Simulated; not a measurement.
# Ba6Mg23 (Fm-3m): relaxation for a chemical potential

Aim: the relaxed structure and energy per atom of Ba6Mg23 (Fm-3m), a reference for formation energies.

Main program and level: unnamed code; plane-wave PAW DFT, PBEsol; relaxation of a reference phase for chemical potentials; PAW set soft_1.

## Step 1: The structure

Symmetry: Fm-3m, No. 225, cubic system. The conventional cell has a = 15.194 Å, b = 15.194 Å, c = 15.194 Å, α = 90.00°, β = 90.00°, γ = 90.00°. Nearest to Ba lie 12 Mg at 3.66 to 3.85 Å. Mg has 7 Mg at 3.24 to 3.31 Å and 3 Ba at 3.66 Å nearest. Mg has 9 Mg at 3.11 to 3.25 Å and 3 Ba at 3.85 Å nearest. Nearest to Mg lie 8 Mg at 3.11 to 3.31 Å and 4 Ba at 3.84 Å. Mg has 8 Mg at 3.24 Å nearest. Farther neighbours are not listed.

## Step 2: Reference phase

Lattice and positions are set free, within the symmetry that the program keeps.

File pbesol/input.yaml:

```yaml
crystal:
  lattice:
    - [0.0, 7.596951, 7.596951]
    - [7.596951, 0.0, 7.596951]
    - [7.596951, 7.596951, 0.0]
  atoms:
    - { symbol: Ba, position: [0.21081529, 0.78918471, 0.21081529] }
    - { symbol: Ba, position: [0.21081529, 0.78918471, 0.78918471] }
    - { symbol: Ba, position: [0.21081529, 0.21081529, 0.78918471] }
    - { symbol: Ba, position: [0.78918471, 0.21081529, 0.21081529] }
    - { symbol: Ba, position: [0.78918471, 0.78918471, 0.21081529] }
    - { symbol: Ba, position: [0.78918471, 0.21081529, 0.78918471] }
    - { symbol: Mg, position: [0.62303953, 0.62303953, 0.62303953] }
    - { symbol: Mg, position: [0.17747574, 0.46757278, 0.17747574] }
    - { symbol: Mg, position: [0.0, 0.5, 0.5] }
    - { symbol: Mg, position: [0.5, 0.5, 0.5] }
    - { symbol: Mg, position: [0.82252426, 0.82252426, 0.82252426] }
    - { symbol: Mg, position: [0.82252426, 0.82252426, 0.53242722] }
    - { symbol: Mg, position: [0.17747574, 0.17747574, 0.46757278] }
    - { symbol: Mg, position: [0.62303953, 0.62303953, 0.13088141] }
    - { symbol: Mg, position: [0.37696047, 0.86911859, 0.37696047] }
    - { symbol: Mg, position: [0.5, 0.5, 0.0] }
    - { symbol: Mg, position: [0.13088141, 0.62303953, 0.62303953] }
    - { symbol: Mg, position: [0.86911859, 0.37696047, 0.37696047] }
    - { symbol: Mg, position: [0.82252426, 0.53242722, 0.82252426] }
    - { symbol: Mg, position: [0.17747574, 0.17747574, 0.17747574] }
    - { symbol: Mg, position: [0.46757278, 0.17747574, 0.17747574] }
    - { symbol: Mg, position: [0.5, 0.0, 0.5] }
    - { symbol: Mg, position: [0.62303953, 0.13088141, 0.62303953] }
    - { symbol: Mg, position: [0.37696047, 0.37696047, 0.37696047] }
    - { symbol: Mg, position: [0.37696047, 0.37696047, 0.86911859] }
    - { symbol: Mg, position: [0.5, 0.0, 0.0] }
    - { symbol: Mg, position: [0.53242722, 0.82252426, 0.82252426] }
    - { symbol: Mg, position: [0.0, 0.5, 0.0] }
    - { symbol: Mg, position: [0.0, 0.0, 0.5] }
basis:
  ecutwfc: 420
  xc_grid: 2
hamiltonian:
  xc: pbesol
  pseudopotentials: { kind: paw, paw: { folder: soft_1 }, xc_functional: pbe }
kpoints:
  mp_grid: { grid: [5, 5, 5] }
scf:
  occupations: { method: fermi_dirac, width: 0.05 }
  max_iter: 150
output:
  forces: true
  stress: true
relax:
  f_tol: 0.01
  max_steps: 60
  cell: {}
checkpoint:
  write: "../pbesol.run"
  compress: false
  write_wavefunctions: false
  write_every: 100000
```

Command:

```bash
> dft run input.yaml --threads 4 --pin off --max-ram 6594MiB --backend cpu --events-out ev --progress --plain --runs-dir out
```

Numbers of over 12 decimals in the logs are rounded to 6 here.

Log:

```text
[... repeated set-up lines and file paths are left out, and long positions are rounded to six places ...]
Engine: dft, aarch64-unknown-linux-gnu
Pseudopotentials: kind: paw
Pseudopotential: Ba, paw, valence charge 10, recommended cutoff 420 eV (normal), soft_1/Ba.paw
Pseudopotential: Mg, paw, valence charge 10, recommended cutoff 420 eV (normal), soft_1/Mg.paw
Functional definition: PBEsol
  exchange = pbesol_x
  correlation = pbesol_c
Crystal: 29 atoms, lattice volume = 876.896 Å³
Basis set: ecut = 420 eV, 17153 PW (Γ), exchange–correlation on 144×144×144 points (8 copies of the dense FFT grid, shifted against one another)
Bands: 174, of which v1, the nominal top of the filled ones, is band 145 counted from 1 (144 counted from 0)
Symmetry: 48 space group operations
Space group: Fm-3m (ITA 225), of the structure as read, at distance tolerance 9.6e-5 Å
k-points: 10 of 125
Non-local potential: Ba, projectors of the file, l = 0: 3, l = 1: 2, l = 2: 2, l = 3: 2
Non-local potential: Mg, projectors of the file, l = 0: 3, l = 1: 2, l = 2: 1
PAW form: soft (Blöchl's): semilocal exchange-correlation on the pseudo side does not see the compensation charge
PAW frozen core: Ba, regenerated for the run's functional, and the local potential with it (the file was generated under x = pbe(κ = 0.804, μ = 0.219515), c = pbe(β = 0.066725))
PAW frozen core: Mg, regenerated for the run's functional, and the local potential with it (the file was generated under x = pbe(κ = 0.804, μ = 0.219515), c = pbe(β = 0.066725))
PAW one-centre angular grid: Ba, 194 points (default); XC on 64 Gauss nodes
PAW one-centre angular grid: Mg, 110 points (default); XC on 64 Gauss nodes
Initial density: superposition of atomic densities (chi_scale 0.1, normalization cell, long waves kept (reshape's long-wave potential 0.06 eV rms))
Initial wavefunctions: pseudopotential atomic-orbital guess
Functional: x = pbesol(κ = 0.804, μ = 0.123457), c = pbesol(β = 0.046)
SCF iter   1: F=—  HF=-79162.346032 eV  |F-HF|=—  |Δ(HF+E_count)|=         —  Δρ=2.22e-2  dr2=3.26e1  ethr=3.10e-3  ⟨swp⟩=8.9  Hψ=7805  notcnv=0  defer=14
preconditioner: auto → Kerker (q_TF=auto, 2.269 Å⁻¹)  [metal: Δε(μ)=0.044 eV  Ē_g=3.322 eV  σ=0.050 eV  W_gap=0.21  n_scr=168 (ndim 8)  ℏωp=9.5 eV  f_vac=0.000  D(μ)=21.73/eV (n_scr^D=136)]
SCF iter   2: F=—  HF=-79158.823786 eV  |F-HF|=—  |Δ(HF+E_count)|=    3.52e0  Δρ=1.43e-2  dr2=1.37e1  ethr=3.10e-3  ⟨swp⟩=3.0  Hψ=2342  notcnv=1  defer=68
SCF iter   3: F=—  HF=-79156.280909 eV  |F-HF|=—  |Δ(HF+E_count)|=    2.54e0  Δρ=2.92e-3  dr2=2.20e-1  ethr=3.10e-3  ⟨swp⟩=3.5  Hψ=2548  notcnv=0  defer=68
SCF iter   4: F=—  HF=-79156.254334 eV  |F-HF|=—  |Δ(HF+E_count)|=   2.66e-2  Δρ=1.56e-3  dr2=6.43e-2  ethr=7.58e-5  ⟨swp⟩=2.4  Hψ=2686  notcnv=0  defer=74
SCF iter   5: F=—  HF=-79156.242102 eV  |F-HF|=—  |Δ(HF+E_count)|=   1.22e-2  Δρ=2.90e-4  dr2=2.51e-3  ethr=2.22e-5  ⟨swp⟩=2.0  Hψ=1803  notcnv=0  defer=74
SCF iter   6: F=—  HF=-79156.241381 eV  |F-HF|=—  |Δ(HF+E_count)|=   7.20e-4  Δρ=7.74e-5  dr2=2.09e-4  ethr=8.67e-7  ⟨swp⟩=2.0  Hψ=2927  notcnv=0  defer=74
SCF iter   7: F=—  HF=-79156.241350 eV  |F-HF|=—  |Δ(HF+E_count)|=   3.14e-5  Δρ=2.35e-5  dr2=1.13e-5  ethr=7.22e-8  ⟨swp⟩=2.1  Hψ=3134  notcnv=0  defer=74
SCF iter   8: F=—  HF=-79156.241150 eV  |F-HF|=—  |Δ(HF+E_count)|=   2.00e-4  Δρ=7.40e-6  dr2=6.92e-7  ethr=3.90e-9  ⟨swp⟩=2.0  Hψ=3177  notcnv=0  defer=74
SCF iter   9: F=-79156.241149 eV  HF=-79156.241149 eV  |F-HF|=1.65e-8  |Δ(HF+E_count)|=   2.45e-7  Δρ=2.17e-6  dr2=6.48e-8  ethr=3.45e-11  ⟨swp⟩=4.8  Hψ=5281  notcnv=0
SCF 1 converged in 9 iterations: F = -79156.241149 eV  dr2 = 6.48e-8
  greatest PAW one-centre occupation: 1.000 electrons in one spin orbital (limit 2), on the Mg atom at site 26 (counted from 0), in its partial waves of l = 0
relax step   1: F+E_penalty+E_count = -79156.24114925 eV  Δ(F+E_penalty+E_count) = +0.000e0 eV  max|allowed force component| = 5.949e-2 eV/Å  Δτ_max = 0.0000 Å  P = -0.711 GPa  Ω = 876.896 Å³  (9 SCF iters, dr2 threshold 1.00e-7 eV, accepted)
[... the SCF cycles and remarks between the steps are left out from here to the last step ...]
relax step   2: F+E_penalty+E_count = -79156.31119015 eV  Δ(F+E_penalty+E_count) = -7.004e-2 eV  max|allowed force component| = 2.388e-2 eV/Å  Δτ_max = 0.0238 Å  P = -0.206 GPa  Ω = 858.701 Å³  energy of the carried Pulay correction = +6.317e-4 eV  (5 SCF iters, dr2 threshold 1.26e-6 eV, accepted)
relax step   3: F+E_penalty+E_count = -79156.31831252 eV  Δ(F+E_penalty+E_count) = -7.122e-3 eV  max|allowed force component| = 3.021e-3 eV/Å  Δτ_max = 0.0106 Å  P = +0.013 GPa  Ω = 851.443 Å³  energy of the carried Pulay correction = +8.874e-4 eV  (6 SCF iters, dr2 threshold 1.06e-7 eV, accepted)
Initial wavefunctions: pseudopotential atomic-orbital guess (no wavefunctions were taken with the density)
iter 1 solved again at ethr=7.75e-7 eV; its pass at ethr=3.10e-3 eV (dr2=2.25e-3 eV) is discarded
SCF iter   1: F=—  HF=-79156.317551 eV  |F-HF|=—  |Δ(HF+E_count)|=         —  Δρ=8.90e-6  dr2=1.13e-7  ethr=7.75e-7  ⟨swp⟩=3.8  Hψ=12289  notcnv=0
eigensolver tolerance schedule: the retry pair's looser diagonalisation over-reported the residual by 19929.65 of it (diagonalisation noise at an unbounded share of the residual, at the tolerance the schedule requests for it); [...]
SCF iter   2: F=—  HF=-79156.317356 eV  |F-HF|=—  |Δ(HF+E_count)|=   1.94e-4  Δρ=4.64e-6  dr2=3.35e-8  ethr=3.89e-11  ⟨swp⟩=3.2  Hψ=3742  notcnv=0
SCF iter   3: F=—  HF=-79156.317356 eV  |F-HF|=—  |Δ(HF+E_count)|=   4.99e-8  Δρ=5.00e-7  dr2=1.57e-9  ethr=1.15e-11  ⟨swp⟩=2.0  Hψ=3193  notcnv=0
SCF iter   4: F=—  HF=-79156.317356 eV  |F-HF|=—  |Δ(HF+E_count)|=  3.64e-10  Δρ=2.46e-7  dr2=5.41e-10  ethr=1.00e-12  ⟨swp⟩=4.0  Hψ=5246  notcnv=0
SCF iter   5: F=-79156.317356 eV  HF=-79156.317356 eV  |F-HF|=2.91e-11  |Δ(HF+E_count)|=  8.73e-11  Δρ=1.15e-7  dr2=1.00e-10  ethr=1.00e-12  ⟨swp⟩=4.0  Hψ=4286  notcnv=0
SCF 4 converged in 5 iterations: F = -79156.317356 eV  dr2 = 1.00e-10
relax step   4: F+E_penalty+E_count = -79156.31735609 eV  Δ(F+E_penalty+E_count) = +9.564e-4 eV  max|allowed force component| = 3.018e-3 eV/Å  Δτ_max = 0.0000 Å  P = +0.014 GPa  Ω = 851.443 Å³  stress off target by 1.41e-2 GPa  SCF on the basis re-selected at this cell (its energy is not comparable with the rows above)  (5 SCF iters)
basis re-selected at this cell: Δ(F+E_penalty+E_count) = +9.564e-4 eV, ΔP = +0.001 GPa vs the last step (what re-selecting the basis moved, of the pressure what is left beyond the Pulay correction that the steps carried, after the strain that the cell walked [...]
SCF converged after 5 iterations
Free energy (F): -79156.317356 eV
Harris-Foulkes:  -79156.317356 eV  (|F-HF|=2.91e-11)
Internal energy: -79156.143444 eV  (E = F + TS)
E sigma→0 (E₀):  -79156.230400 eV
Entropy (-TS):   -0.173912 eV (-5.997 meV/atom)
Fermi energy:    5.909238 eV
--- Per-component energies (eV) ---
  E_band       = -8555.599703
  E_kinetic    = 2540.300903
  E_local      = -45022.005918  (includes V_loc(G=0)·N_el)
  E_nonlocal   = 5079.125920
  E_hartree    = 15808.194860
  E_xc         = -1761.320710
  E_vxc        = -1523.539799  (∫ρ·V_xc dr)
  E_paw        = -37335.871413  (= ΣΔE_a)
  E_vpaw       = -1245.866442  (= ΣTr[D̂ρ^β])
  E_aug_tail   = -0.003405  (compensation charges beyond the density's cutoff)
  E_ewald      = -18466.826139
  E_core_change = 2.262459  (= ΣΔE_core)
  E_smearing   = -0.173912  (= −TS)
  E_closure    = -0.000000  (closes the sum)
  Σ components = -79156.317356   (vs F -79156.317356, Δ=0.00e0)
--- Forces (eV/Å), atoms counted from 1 ---
  atom   1  Ba     0.00000000    -0.00301813     0.00000000
  atom   2  Ba     0.00301813    -0.00000000    -0.00000000
  atom   3  Ba    -0.00000000    -0.00000000    -0.00301813
  atom   4  Ba    -0.00301813     0.00000000     0.00000000
  atom   5  Ba     0.00000000     0.00000000     0.00301813
  atom   6  Ba    -0.00000000     0.00301813    -0.00000000
  atom   7  Mg    -0.00068453    -0.00068453    -0.00068453
  atom   8  Mg     0.00076593    -0.00076593     0.00076593
  atom   9  Mg     0.00000000    -0.00000000    -0.00000000
  atom  10  Mg     0.00000000    -0.00000000    -0.00000000
  atom  11  Mg     0.00076593     0.00076593     0.00076593
  atom  12  Mg    -0.00076593    -0.00076593     0.00076593
  atom  13  Mg     0.00076593     0.00076593    -0.00076593
  atom  14  Mg     0.00068453     0.00068453    -0.00068453
  atom  15  Mg    -0.00068453     0.00068453    -0.00068453
  atom  16  Mg     0.00000000    -0.00000000     0.00000000
  atom  17  Mg    -0.00068453     0.00068453     0.00068453
  atom  18  Mg     0.00068453    -0.00068453    -0.00068453
  atom  19  Mg    -0.00076593     0.00076593    -0.00076593
  atom  20  Mg    -0.00076593    -0.00076593    -0.00076593
  atom  21  Mg    -0.00076593     0.00076593     0.00076593
  atom  22  Mg    -0.00000000    -0.00000000     0.00000000
  atom  23  Mg     0.00068453    -0.00068453     0.00068453
  atom  24  Mg     0.00068453     0.00068453     0.00068453
  atom  25  Mg    -0.00068453    -0.00068453     0.00068453
  atom  26  Mg     0.00000000     0.00000000    -0.00000000
  atom  27  Mg     0.00076593    -0.00076593    -0.00076593
  atom  28  Mg     0.00000000    -0.00000000    -0.00000000
  atom  29  Mg     0.00000000    -0.00000000    -0.00000000
  max |Σ_I F_I| component: 1.36e-17 eV/Å
--- Stress (GPa, compression-positive) ---
        0.014105      -0.000000      -0.000000
       -0.000000       0.014105      -0.000000
       -0.000000      -0.000000       0.014105
  P = ⅓ Tr σ = 0.0141 GPa (0.141 kbar)
--- Relaxed structure (3 steps of the walk, 3 accepted, 1 SCFs on fresh bases) ---
  F+E_penalty+E_count = -79156.31735609 eV   max|allowed force component| = 3.018e-3 eV/Å   (the final SCF, on the basis selected at the relaxed cell)
  cell:  # Å, volume = 851.4426 Å³
    - [0, 7.522724, 7.522724]
    - [7.522724, 0, 7.522724]
    - [7.522724, 7.522724, 0]
  atoms:
    - { symbol: Ba, position: [0.211763, 0.788237, 0.211763] }
    - { symbol: Ba, position: [0.211763, 0.788237, 0.788237] }
    - { symbol: Ba, position: [0.211763, 0.211763, 0.788237] }
    - { symbol: Ba, position: [0.788237, 0.211763, 0.211763] }
    - { symbol: Ba, position: [0.788237, 0.788237, 0.211763] }
    - { symbol: Ba, position: [0.788237, 0.211763, 0.788237] }
    - { symbol: Mg, position: [0.622223, 0.622223, 0.622223] }
    - { symbol: Mg, position: [0.176254, 0.471239, 0.176254] }
    - { symbol: Mg, position: [0.0, 0.5, 0.5] }
    - { symbol: Mg, position: [0.5, 0.5, 0.5] }
    - { symbol: Mg, position: [0.823746, 0.823746, 0.823746] }
    - { symbol: Mg, position: [0.823746, 0.823746, 0.528761] }
    - { symbol: Mg, position: [0.176254, 0.176254, 0.471239] }
    - { symbol: Mg, position: [0.622223, 0.622223, 0.133330] }
    - { symbol: Mg, position: [0.377777, 0.866670, 0.377777] }
    - { symbol: Mg, position: [0.5, 0.5, 0.0] }
    - { symbol: Mg, position: [0.133330, 0.622223, 0.622223] }
    - { symbol: Mg, position: [0.866670, 0.377777, 0.377777] }
    - { symbol: Mg, position: [0.823746, 0.528761, 0.823746] }
    - { symbol: Mg, position: [0.176254, 0.176254, 0.176254] }
    - { symbol: Mg, position: [0.471239, 0.176254, 0.176254] }
    - { symbol: Mg, position: [0.5, 0.0, 0.5] }
    - { symbol: Mg, position: [0.622223, 0.133330, 0.622223] }
    - { symbol: Mg, position: [0.377777, 0.377777, 0.377777] }
    - { symbol: Mg, position: [0.377777, 0.377777, 0.866670] }
    - { symbol: Mg, position: [0.5, 0.0, 0.0] }
    - { symbol: Mg, position: [0.528761, 0.823746, 0.823746] }
    - { symbol: Mg, position: [0.0, 0.5, 0.0] }
    - { symbol: Mg, position: [0, 0, 0.5] }
```

Elapsed: 83 s, on 4 threads of Arm Neoverse V1, shared host; peak memory 3.3 GiB.

Step by step:

```tsv
step	energy less that of the first step (eV)	largest force component (eV/Å)	pressure (GPa)	volume (Å³)
1	0.0000	0.0595	-0.71	876.90
2	-0.0700	0.0239	-0.21	858.70
3	-0.0772	0.0030	0.01	851.44
4*	-0.0762	0.0030	0.01	851.44
```

Relaxation steps marked * repeat the geometry before them on a plane-wave basis chosen anew for their cell, so energy and pressure can jump there.

Forces are held to the 48 operations that the run works with; a distortion that breaks them can't arise in this run.

```tsv
conventional cell, symmetrised	before	after	change
a (Å)	15.194	15.045	-1.0 %
b (Å)	15.194	15.045	-1.0 %
c (Å)	15.194	15.045	-1.0 %
volume (Å³/atom)	30.24	29.36	-2.9 %
```

The atoms that moved most (Å, as changes of fractional coordinates times the final cell):

```tsv
atom	dx	dy	dz	length
Mg8	0.018	-0.018	0.018	0.032
Mg13	0.018	0.018	-0.018	0.032
Mg21	-0.018	0.018	0.018	0.032
Mg20	-0.018	-0.018	-0.018	0.032
Mg11	0.018	0.018	0.018	0.032
Mg27	0.018	-0.018	-0.018	0.032
Mg19	-0.018	0.018	-0.018	0.032
Mg12	-0.018	-0.018	0.018	0.032
```

The relaxed structure:

```xyz
29
Lattice="0.0000 7.5227 7.5227 7.5227 0.0000 7.5227 7.5227 7.5227 0.0000" Properties=species:S:1:pos:R:3 pbc="T T T"
Ba    7.5227    3.1861    7.5227
Ba   11.8594    7.5227    7.5227
Ba    7.5227    7.5227    3.1861
Ba    3.1861    7.5227    7.5227
Ba    7.5227    7.5227   11.8594
Ba    7.5227   11.8594    7.5227
Mg    9.3616    9.3616    9.3616
Mg    4.8709    2.6518    4.8709
Mg    7.5227    3.7614    3.7614
Mg    7.5227    7.5227    7.5227
Mg   12.3936   12.3936   12.3936
Mg   10.1745   10.1745   12.3936
Mg    4.8709    4.8709    2.6518
Mg    5.6838    5.6838    9.3616
Mg    9.3616    5.6838    9.3616
Mg    3.7614    3.7614    7.5227
Mg    9.3616    5.6838    5.6838
Mg    5.6838    9.3616    9.3616
Mg   10.1745   12.3936   10.1745
Mg    2.6518    2.6518    2.6518
Mg    2.6518    4.8709    4.8709
Mg    3.7614    7.5227    3.7614
Mg    5.6838    9.3616    5.6838
Mg    5.6838    5.6838    5.6838
Mg    9.3616    9.3616    5.6838
Mg    0.0000    3.7614    3.7614
Mg   12.3936   10.1745   10.1745
Mg    3.7614    0.0000    3.7614
Mg    3.7614    3.7614    0.0000
```

Numbers from this step:

```yaml
energy_per_atom_on_the_program_s_zero: -2729.5252 eV
```

The relaxation ends with a largest force component of 0.0030 eV/Å and a pressure of 0.01 GPa.

## Step 3: What came out

```json
{
  "formation energy from Ba (bcc) and Mg (hcp)": "-0.083 eV/atom",
  "volume per atom, start and end": "30.24 and 29.36 Å³",
  "cell vectors at the end, lengths": "10.639, 10.639, 10.639 Å"
}
```

In words: The cell shrank by 2.9 % in volume. First to last step the energy falls by 0.076 eV, across changes of basis; the largest move, 0.032 Å, is that of Mg8 and 7 other atoms alike. The energy per atom is on the program's own zero and has a meaning only in differences between runs alike.

[Logs are printed without paths, hosts, clocks, repeated set-up lines and the standing remarks that a program may print on its own settings, such as how far it seeks lower states.]

[Elemental Th, Pa, Ac and Ra were run at their measured lattice, without relaxation.]

[Hosts, paths, dates, database ids (printed as entryN), source tags and the programs' standing remarks are cut or masked in the printed files.]
